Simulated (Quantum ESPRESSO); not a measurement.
# CsPbBr3 (Pm-3m): what a setting does to the phonons, part 2 of 7

Which settings are enough for the phonons of CsPbBr3 (Pm-3m)?

Quantum ESPRESSO 7.5; DFT LDA, scalar-relativistic, plane waves, PseudoDojo norm-conserving pseudopotentials.

So far. Step 2 (A probe with smearing): A gap of 1.4 eV opens on this mesh, so the crystal is taken as an insulator; the start stands at -1.0 GPa. Step 4 (Self-consistent run for the response): The cell stands at 0 GPa, close enough for phonons. The relaxed cell has a = 5.781 Å (conventional setting).

## Step 5: Linear response at Γ

At q = 0 one unit cell holds all displacements; symmetry groups them into irreducible representations that are solved one by one. The response to a field gives ε∞ and the Born charges, which polar modes need.

Contents of ph.in:

```
phonons
&INPUTPH
  prefix = 'x'
  outdir = './tmp'
  fildyn = 'g.dyn'
  tr2_ph = 1.0d-18
  epsil  = .true.
/
0.000000000000 0.000000000000 0.000000000000
```

Launch:

```console
OMP_NUM_THREADS=1 mpirun -n 4 ph.x -nk 4 -in ph.in > ph.out
```

Output:

```text
[banners, grids, parts of the stress and lines that vanish by symmetry left out]
[banner, memory and clock lines left out]
Program PHONON v.7.5

     ./tmp/x.save/

     IMPORTANT: XC functional enforced from input :
     Exchange-correlation= PW
                           (   1   4   0   0   0   0   0)
     Any further DFT definition will be discarded
     Please, verify this is what you really want

     G-vector sticks info

     Reading collected, re-writing distributed wavefunctions in ./tmp/

     Number and degeneracy of irreps per q-point
       N         xq(1)         xq(2)         xq(3)   N irreps
       1   0.000000000   0.000000000   0.000000000       5
        3   3   3   3   3

     Calculation of q =    0.0000000   0.0000000   0.0000000

     phonons

     bravais-lattice index     =            0
     lattice parameter (alat)  =      10.9242  a.u.
     unit-cell volume          =    1303.6814 (a.u.)^3
     number of atoms/cell      =            5
     number of atomic types    =            3
     kinetic-energy cut-off    =      56.0000  Ry
     charge density cut-off    =     224.0000  Ry
     convergence threshold     =      1.0E-18
     beta                      =       0.7000
     number of iterations used =            4
     Exchange-correlation= PW
                           (   1   4   0   0   0   0   0)

     celldm(1)=   10.92422  celldm(2)=    0.00000  celldm(3)=    0.00000
     celldm(4)=    0.00000  celldm(5)=    0.00000  celldm(6)=    0.00000

     crystal axes: (cart. coord. in units of alat)
               a(1) = (  1.0000  0.0000  0.0000 )
               a(2) = (  0.0000  1.0000  0.0000 )
               a(3) = (  0.0000  0.0000  1.0000 )

     reciprocal axes: (cart. coord. in units 2 pi/alat)
               b(1) = (  1.0000  0.0000  0.0000 )
               b(2) = (  0.0000  1.0000  0.0000 )
               b(3) = (  0.0000  0.0000  1.0000 )

     Atoms inside the unit cell:

     Cartesian axes

     site n.  atom      mass           positions (alat units)
        1  Cs    132.9055   tau(    1) = (    0.00000    0.00000    0.00000  )
        2  Pb    207.2000   tau(    2) = (    0.50000    0.50000    0.50000  )
        3  Br     79.9040   tau(    3) = (    0.00000    0.50000    0.50000  )
        4  Br     79.9040   tau(    4) = (    0.50000    0.00000    0.50000  )
        5  Br     79.9040   tau(    5) = (    0.50000    0.50000    0.00000  )

     Computing dynamical matrix for
                    q = (   0.0000000   0.0000000   0.0000000 )

     49 Sym.Ops. (with q -> -q+G )

     G cutoff =  677.1256  (  73885 G-vectors)     FFT grid: ( 54, 54, 54)
     number of k points=    10
                       cart. coord. in units 2pi/alat
        k(    1) = (   0.0000000   0.0000000   0.0000000), wk =   0.0312500
        k(    2) = (   0.0000000   0.0000000   0.2500000), wk =   0.1875000
        k(    3) = (   0.0000000   0.0000000  -0.5000000), wk =   0.0937500
        [... further k-points left out ...]

     PseudoPot. # 1 for Cs read from file:
     ./pseudo/Cs.upf
     Pseudo is Norm-conserving + core correction, Zval =  9.0

     PseudoPot. # 2 for Pb read from file:
     ./pseudo/Pb.upf
     Pseudo is Norm-conserving + core correction, Zval = 14.0

     PseudoPot. # 3 for Br read from file:
     ./pseudo/Br.upf
     Pseudo is Norm-conserving + core correction, Zval =  7.0

     Mode symmetry, O_h (m-3m)  point group:

     Electric field:
     Dielectric constant
     Born effective charges as d Force / d E

     Atomic displacements:
     There are    5 irreducible representations

     Representation     1      3 modes -  To be done

     Representation     2      3 modes -  To be done

     Representation     3      3 modes -  To be done

     Representation     4      3 modes -  To be done

     Representation     5      3 modes -  To be done

     Alpha used in Ewald sum =   2.1000

     Electric Fields Calculation

      iter #   1   av.it.:   6.8
      thresh= 1.000E-02 alpha_mix =  0.700 |ddv_scf|^2 =  1.796E-07

      [... iterations left out ...]
      iter #  10   av.it.:  13.9
      thresh= 1.597E-10 alpha_mix =  0.700 |ddv_scf|^2 =  9.156E-20

     End of electric fields calculation

          Dielectric constant in cartesian axis

          (       7.696340463       0.000000000       0.000000000 )
          (       0.000000000       7.696340463       0.000000000 )
          (       0.000000000       0.000000000       7.696340463 )

          Effective charges (d Force / dE) in cartesian axis without acoustic sum rule applied (asr)

           atom    1  Cs    Mean Z*:        1.31495
      Ex  (        1.31495        0.00000        0.00000 )
      Ey  (        0.00000        1.31495        0.00000 )
      Ez  (        0.00000        0.00000        1.31495 )
           atom    2  Pb    Mean Z*:        4.35391
      Ex  (        4.35391        0.00000        0.00000 )
      Ey  (        0.00000        4.35391        0.00000 )
      Ez  (        0.00000        0.00000        4.35391 )
           atom    3  Br    Mean Z*:       -2.22770
      Ex  (       -5.87561        0.00000        0.00000 )
      Ey  (        0.00000       -0.40375        0.00000 )
      Ez  (        0.00000        0.00000       -0.40375 )
           atom    4  Br    Mean Z*:       -2.22770
      Ex  (       -0.40375        0.00000        0.00000 )
      Ey  (        0.00000       -5.87561        0.00000 )
      Ez  (        0.00000        0.00000       -0.40375 )
           atom    5  Br    Mean Z*:       -2.22770
      Ex  (       -0.40375        0.00000        0.00000 )
      Ey  (        0.00000       -0.40375        0.00000 )
      Ez  (        0.00000        0.00000       -5.87561 )

          Effective charges Sum: Mean:       -1.01424
             -1.01424        0.00000        0.00000
              0.00000       -1.01424        0.00000
              0.00000        0.00000       -1.01424

          Effective charges (d Force / dE) in cartesian axis with asr applied:
           atom    1  Cs    Mean Z*:        1.51780
      E*x (        1.51780        0.00000        0.00000 )
      E*y (        0.00000        1.51780        0.00000 )
      E*z (        0.00000        0.00000        1.51780 )
           atom    2  Pb    Mean Z*:        4.55676
      E*x (        4.55676        0.00000        0.00000 )
      E*y (        0.00000        4.55676        0.00000 )
      E*z (        0.00000        0.00000        4.55676 )
           atom    3  Br    Mean Z*:       -2.02486
      E*x (       -5.67276        0.00000        0.00000 )
      E*y (        0.00000       -0.20090        0.00000 )
      E*z (        0.00000        0.00000       -0.20090 )
           atom    4  Br    Mean Z*:       -2.02486
      E*x (       -0.20090        0.00000        0.00000 )
      E*y (        0.00000       -5.67276        0.00000 )
      E*z (        0.00000        0.00000       -0.20090 )
           atom    5  Br    Mean Z*:       -2.02486
      E*x (       -0.20090        0.00000        0.00000 )
      E*y (        0.00000       -0.20090        0.00000 )
      E*z (        0.00000        0.00000       -5.67276 )

     Representation #   1 modes #   1   2   3

     Self-consistent Calculation

      iter #   1   av.it.:   5.5
      thresh= 1.000E-02 alpha_mix =  0.700 |ddv_scf|^2 =  1.144E-07

      [... iterations left out ...]
      iter #  10   av.it.:  13.8
      thresh= 1.894E-10 alpha_mix =  0.700 |ddv_scf|^2 =  4.804E-20

     End of self-consistent calculation

     Convergence has been achieved

     Representation #   2 modes #   4   5   6

     Self-consistent Calculation

      iter #   1   av.it.:   6.8
      thresh= 1.000E-02 alpha_mix =  0.700 |ddv_scf|^2 =  9.381E-07

      [... iterations left out ...]
      iter #  10   av.it.:  14.4
      thresh= 1.046E-10 alpha_mix =  0.700 |ddv_scf|^2 =  7.480E-20

     End of self-consistent calculation

     Convergence has been achieved

     Representation #   3 modes #   7   8   9

     Self-consistent Calculation

      iter #   1   av.it.:   4.0
      thresh= 1.000E-02 alpha_mix =  0.700 |ddv_scf|^2 =  8.851E-08

      [... iterations left out ...]
      iter #   9   av.it.:  14.1
      thresh= 3.716E-10 alpha_mix =  0.700 |ddv_scf|^2 =  6.704E-19

     End of self-consistent calculation

     Convergence has been achieved

     Representation #   4 modes #  10  11  12

     Self-consistent Calculation

      iter #   1   av.it.:   5.7
      thresh= 1.000E-02 alpha_mix =  0.700 |ddv_scf|^2 =  1.441E-07

      [... iterations left out ...]
      iter #  10   av.it.:  13.7
      thresh= 1.459E-10 alpha_mix =  0.700 |ddv_scf|^2 =  1.162E-20

     End of self-consistent calculation

     Convergence has been achieved

     Representation #   5 modes #  13  14  15

     Self-consistent Calculation

      iter #   1   av.it.:   5.0
      thresh= 1.000E-02 alpha_mix =  0.700 |ddv_scf|^2 =  3.260E-08

      [... iterations left out ...]
      iter #   7   av.it.:  14.3
      thresh= 2.425E-10 alpha_mix =  0.700 |ddv_scf|^2 =  5.191E-20

     End of self-consistent calculation

     Convergence has been achieved

     Number of q in the star =    1
     List of q in the star:
          1   0.000000000   0.000000000   0.000000000

          Dielectric constant in cartesian axis

          (       7.696340463       0.000000000       0.000000000 )
          (       0.000000000       7.696340463       0.000000000 )
          (       0.000000000       0.000000000       7.696340463 )

          Effective charges (d Force / dE) in cartesian axis without acoustic sum rule applied (asr)

           atom    1  Cs    Mean Z*:        1.31495
      Ex  (        1.31495        0.00000        0.00000 )
      Ey  (        0.00000        1.31495        0.00000 )
      Ez  (        0.00000        0.00000        1.31495 )
           atom    2  Pb    Mean Z*:        4.35391
      Ex  (        4.35391        0.00000        0.00000 )
      Ey  (        0.00000        4.35391        0.00000 )
      Ez  (        0.00000        0.00000        4.35391 )
           atom    3  Br    Mean Z*:       -2.22770
      Ex  (       -5.87561        0.00000        0.00000 )
      Ey  (        0.00000       -0.40375        0.00000 )
      Ez  (        0.00000        0.00000       -0.40375 )
           atom    4  Br    Mean Z*:       -2.22770
      Ex  (       -0.40375        0.00000        0.00000 )
      Ey  (        0.00000       -5.87561        0.00000 )
      Ez  (        0.00000        0.00000       -0.40375 )
           atom    5  Br    Mean Z*:       -2.22770
      Ex  (       -0.40375        0.00000        0.00000 )
      Ey  (        0.00000       -0.40375        0.00000 )
      Ez  (        0.00000        0.00000       -5.87561 )

          Effective charges Sum: Mean:       -1.01424
             -1.01424        0.00000        0.00000
              0.00000       -1.01424        0.00000
              0.00000        0.00000       -1.01424

          Effective charges (d Force / dE) in cartesian axis with asr applied:
           atom    1  Cs    Mean Z*:        1.51780
      E*x (        1.51780        0.00000        0.00000 )
      E*y (        0.00000        1.51780        0.00000 )
      E*z (        0.00000        0.00000        1.51780 )
           atom    2  Pb    Mean Z*:        4.55676
      E*x (        4.55676        0.00000        0.00000 )
      E*y (        0.00000        4.55676        0.00000 )
      E*z (        0.00000        0.00000        4.55676 )
           atom    3  Br    Mean Z*:       -2.02486
      E*x (       -5.67276        0.00000        0.00000 )
      E*y (        0.00000       -0.20090        0.00000 )
      E*z (        0.00000        0.00000       -0.20090 )
           atom    4  Br    Mean Z*:       -2.02486
      E*x (       -0.20090        0.00000        0.00000 )
      E*y (        0.00000       -5.67276        0.00000 )
      E*z (        0.00000        0.00000       -0.20090 )
           atom    5  Br    Mean Z*:       -2.02486
      E*x (       -0.20090        0.00000        0.00000 )
      E*y (        0.00000       -0.20090        0.00000 )
      E*z (        0.00000        0.00000       -5.67276 )

     Diagonalizing the dynamical matrix

     q = (    0.000000000   0.000000000   0.000000000 )

 **************************************************************************
     freq (    1) =      -0.839228 [THz] =     -27.993646 [cm-1]
     freq (    2) =      -0.839228 [THz] =     -27.993646 [cm-1]
     freq (    3) =      -0.839228 [THz] =     -27.993646 [cm-1]
     freq (    4) =      -0.708490 [THz] =     -23.632667 [cm-1]
     freq (    5) =      -0.708490 [THz] =     -23.632667 [cm-1]
     freq (    6) =      -0.708490 [THz] =     -23.632667 [cm-1]
     freq (    7) =       0.035657 [THz] =       1.189397 [cm-1]
     freq (    8) =       0.035657 [THz] =       1.189397 [cm-1]
     freq (    9) =       0.035657 [THz] =       1.189397 [cm-1]
     freq (   10) =       0.728474 [THz] =      24.299278 [cm-1]
     freq (   11) =       0.728474 [THz] =      24.299278 [cm-1]
     freq (   12) =       0.728474 [THz] =      24.299278 [cm-1]
     freq (   13) =       3.428769 [THz] =     114.371434 [cm-1]
     freq (   14) =       3.428769 [THz] =     114.371434 [cm-1]
     freq (   15) =       3.428769 [THz] =     114.371434 [cm-1]
 **************************************************************************

     Mode symmetry, O_h (m-3m)  point group:

     freq (   1-   3) =        -28.0  [cm-1]   --> T_1u G_15  G_4- I
     freq (   4-   6) =        -23.6  [cm-1]   --> T_2u G_25  G_5-
     freq (   7-   9) =          1.2  [cm-1]   --> T_1u G_15  G_4- I
     freq (  10-  12) =         24.3  [cm-1]   --> T_1u G_15  G_4- I
     freq (  13-  15) =        114.4  [cm-1]   --> T_1u G_15  G_4- I
```

Run time: 13 min. Hardware: 4 MPI ranks of Arm Neoverse V2, shared host.

Numbers from this step:

```yaml
miss_of_the_charge_sum_rule: 1.014 e
largest_acoustic_frequency_at_the_zone_centre_before_the_sum_rule: 1.19 cm⁻¹
highest_optical_zone_centre_mode_no_lo_to_term: 114.4 cm⁻¹
lowest_optical_zone_centre_mode: -27.99 cm⁻¹
mean_high_frequency_dielectric_constant: 7.696
largest_born_charge_in_size_third_of_the_trace: 4.354 e
```

Born charge (rows field, columns displacement), before the sum rule (e), principal values of the symmetric part by kind of site:

| atom | atoms with these values | low | middle | high | mean |
| --- | --- | --- | --- | --- | --- |
| Cs1 | 1 | 1.31 | 1.31 | 1.31 | 1.31 |
| Pb2 | 1 | 4.35 | 4.35 | 4.35 | 4.35 |
| Br3 | 3 | -5.88 | -0.40 | -0.40 | -2.23 |

In full for Cs1:

```
1.31 0.00 0.00
0.00 1.31 0.00
0.00 0.00 1.31
```

High-frequency dielectric tensor:

```
7.70 0.00 0.00
0.00 7.70 0.00
0.00 0.00 7.70
```

The acoustic modes at Γ come out as far as 1.2 cm⁻¹ from zero, where they should vanish, a small numerical error; the Born charges miss their sum rule by 1.0 e, too much: mesh or cutoff is short for the field response. The lowest optical mode is imaginary, 28i cm⁻¹, an instability at this level and on this k mesh.

## Step 6: Modes with the sum rule

A rigid shift of the crystal must cost nothing, but grids and finite bases break this; the acoustic sum rule is imposed before the matrix is diagonalised again. With Born charges the intensities follow; a static dielectric tensor has no meaning with imaginary modes.

Contents of dynmat.in:

```
&INPUT
  fildyn = 'g.dyn'
  asr    = 'simple'
  fileig = 'dynmat.eig'
  lperm  = .true.
/
```

Launch:

```console
dynmat.x -in dynmat.in > dynmat.out
```

Output:

```text
[banner, memory and clock lines left out]
Program DYNMAT v.7.5

     Reading Dynamical Matrix from file g.dyn
     ...Force constants read
     ...epsilon and Z* read
     A direction for q was not specified:TO-LO splitting will be absent

     Polarizability (A^3 units)
     multiply by 0.309395 for Clausius-Mossotti correction
       102.944353    0.000000    0.000000
         0.000000  102.944353    0.000000
         0.000000    0.000000  102.944353

     IR activities are in (D/A)^2/amu units

# mode   [cm-1]    [THz]      IR
    1    -28.02   -0.8400    0.3629
    2    -28.02   -0.8400    0.3629
    3    -28.02   -0.8400    0.3629
    4    -23.62   -0.7083    0.0000
    5    -23.62   -0.7083    0.0000
    6    -23.62   -0.7083    0.0000
    7     -0.00   -0.0000    0.0000
    8      0.00    0.0000    0.0000
    9      0.00    0.0000    0.0000
   10     24.25    0.7271    0.1244
   11     24.25    0.7271    0.1244
   12     24.25    0.7271    0.1244
   13    114.37    3.4287   11.5395
   14    114.37    3.4287   11.5395
   15    114.37    3.4287   11.5395

Electronic dielectric permittivity tensor (relative, adimensional)
         7.696340    0.000000    0.000000
         0.000000    7.696340    0.000000
         0.000000    0.000000    7.696340

 ... with zone-center polar mode contributions
        19.770555    0.000000    0.000000
         0.000000   19.770555   -0.000000
         0.000000   -0.000000   19.770555

[end of the log left out, with the tail of the file of modes that dynmat.x writes under the same name]
```

The job ended after 0.47 s (1 thread).

This step gave:

```
lowest optical zone-centre mode : -28.02 cm⁻¹
```

Unit eigenvectors of the mass-weighted matrix after the sum rule; no LO-TO term. The modes at Γ (shares of kinetic energy by element, %) (negative means imaginary):

| mode | frequency (cm⁻¹) | Cs % | Pb % | Br % |
| --- | --- | --- | --- | --- |
| 1 | -28.0 | 39 | 2 | 59 |
| 2 | -28.0 | 39 | 2 | 59 |
| 3 | -28.0 | 39 | 2 | 59 |
| 4 | -23.6 | 0 | 0 | 100 |
| 5 | -23.6 | 0 | 0 | 100 |
| 6 | -23.6 | 0 | 0 | 100 |
| 7 | 0.0 | 23 | 36 | 41 |
| 8 | 0.0 | 23 | 36 | 41 |
| 9 | 0.0 | 23 | 36 | 41 |
| 10 | 24.2 | 38 | 38 | 23 |
| 11 | 24.2 | 38 | 38 | 23 |
| 12 | 24.2 | 38 | 38 | 23 |
| 13 | 114.4 | 0 | 24 | 76 |
| 14 | 114.4 | 0 | 24 | 76 |
| 15 | 114.4 | 0 | 24 | 76 |

Displacements in mode 3 (-28.0 cm⁻¹), the largest set to 1:
```
Cs1  0.01 -0.02  0.89
Pb2  0.00  0.00  0.17
Br3  0.00  0.02 -1.00
Br4 -0.01  0.00 -1.00
Br5 -0.01  0.02  0.08
```

Displacements in mode 14 (114.4 cm⁻¹), the largest set to 1:
```
Cs1  0.00  0.00 -0.01
Pb2  0.00  0.00 -0.35
Br3  0.00  0.00 -0.04
Br4  0.00  0.00 -0.04
Br5  0.00  0.00  1.00
```

Degenerate modes summed, no LO-TO term; imaginary modes left out. Lines of the infrared spectrum (strongest = 100):

| position (cm⁻¹) | lines merged | IR intensity, relative |
| --- | --- | --- |
| 24 | 3 | 1.1 |
| 114 | 3 | 100 |

The rule moves no optical mode by more than 0.1 cm⁻¹.

## Step 7: The LO-TO splitting (1 0 0)

A longitudinal polar mode sets up a macroscopic field that stiffens it; the term hangs on the direction from which q goes to zero.

Contents of dynmat.in:

```
&INPUT
  fildyn = 'g.dyn'
  asr    = 'simple'
  fileig = 'dynmat.eig'
  q(1)   = 1.0
  q(2)   = 0.0
  q(3)   = 0.0
/
```

Launch:

```console
dynmat.x -in dynmat.in > dynmat.out
```

Output:

```text
[banner, memory and clock lines left out]
Program DYNMAT v.7.5

     Reading Dynamical Matrix from file g.dyn
     ...Force constants read
     ...epsilon and Z* read

     Polarizability (A^3 units)
     multiply by 0.309395 for Clausius-Mossotti correction
       102.944353    0.000000    0.000000
         0.000000  102.944353    0.000000
         0.000000    0.000000  102.944353

     IR activities are in (D/A)^2/amu units

# mode   [cm-1]    [THz]      IR
    1    -28.02   -0.8400    0.3629
    2    -28.02   -0.8400    0.3629
    3    -23.78   -0.7128    0.0634
    4    -23.62   -0.7083    0.0000
    5    -23.62   -0.7083    0.0000
    6    -23.62   -0.7083    0.0000
    7     -0.00   -0.0000    0.0000
    8     -0.00   -0.0000    0.0000
    9      0.00    0.0000    0.0000
   10     24.25    0.7271    0.1244
   11     24.25    0.7271    0.1244
   12     26.05    0.7809    0.0313
   13    114.37    3.4287   11.5395
   14    114.37    3.4287   11.5395
   15    173.27    5.1945   11.9321

[end of the log left out, with the tail of the file of modes that dynmat.x writes under the same name]
```

Elapsed: 0.47 s, on 1 thread.

This step gave:

- highest mode moved by the LO-TO term: 173.3 cm⁻¹

Zone-centre frequencies as printed; negative means imaginary. Modes:

| mode | frequency (cm⁻¹) |
| --- | --- |
| 1 | -28.02 |
| 2 | -28.02 |
| 3 | -23.78 |
| 4 | -23.62 |
| 5 | -23.62 |
| 6 | -23.62 |
| 7 | 0 |
| 8 | 0 |
| 9 | 0 |
| 10 | 24.25 |
| 11 | 24.25 |
| 12 | 26.05 |
| 13 | 114.4 |
| 14 | 114.4 |
| 15 | 173.3 |

The field moves 3 modes; the highest of them now lies at 173 cm⁻¹, where the highest that moved away lay at 114.

[end of part 2 of 7]

[Host names and launcher messages were left out of these logs when they were recorded.]

[Logs are printed without paths, hosts, clocks, repeated set-up lines and the standing remarks that a program may print on its own settings, such as how far it seeks lower states.]

[Hosts, paths, dates, database ids (printed as entryN), source tags and the programs' standing remarks are cut or masked in the printed files.]
